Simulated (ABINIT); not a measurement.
An input for ABINIT 10.8.3.22 (patched build) (InP (F-43m)):

```
acell 3*1.0 Angstrom
rprim 
  0.000000000000 2.930500000000 2.930500000000
  2.930500000000 -0.000000000000 2.930500000000
  2.930500000000 2.930500000000 0.000000000000
ntypat 2
znucl 49 15
natom 2
typat 1 2
xred 
  0.000000000000 0.000000000000 0.000000000000
  0.250000000000 0.250000000000 0.250000000000
pp_dirpath "pseudos"
pseudos "In.upf, P.upf"
ecut 31
ngkpt 4 4 4
nshiftk 1
shiftk 0 0 0
kptopt 1
chksymbreak 0
istwfk *1
occopt 1
irdwfk 1
optdriver 3
nband 47
ecuteps 4.5
inclvkb 2
awtr 1
symchi 1
ppmfrq 10 eV
indata_prefix "in"
outdata_prefix "out"
tmpdata_prefix "tmp"
```

The database entry behind the starting cell differs from later determinations by our own check (0.1 to 0.3 % short, probably kX units), so it need not match the best structure at ambient conditions.

```sh
abinit run.abi > log
```

Q: How long will it take on 1 MPI rank of Intel Xeon Platinum 8259CL at 2.50GHz (Skylake/Cascade Lake), shared host, and how much memory?

It took 26 s; on shared hardware allow 13 s to 53 s. Peak host memory was 0.2 GiB.

[Paths, hosts, dates, memory and timing lines, banners, echoed tables and standing remarks are left out of the program output.]

[Logs are printed without paths, hosts, clocks, repeated set-up lines and the standing remarks that a program may print on its own settings, such as how far it seeks lower states.]

[Runs of the session that timed out or met a known fault of the program may be left out.]

[Hosts, paths, dates, database ids (printed as entryN), source tags and the programs' standing remarks are cut or masked in the printed files.]

[G0W0 gaps are taken among the corrected bands and points alone; a level outside them can change the order at an edge.]

[Where the unnamed code stands beside ABINIT at settings called matched, ABINIT's density can come from a denser mesh and the files from another edition; pairs whose starting gaps differed by over 0.03 eV were left out, so agreement reads better than it is.]
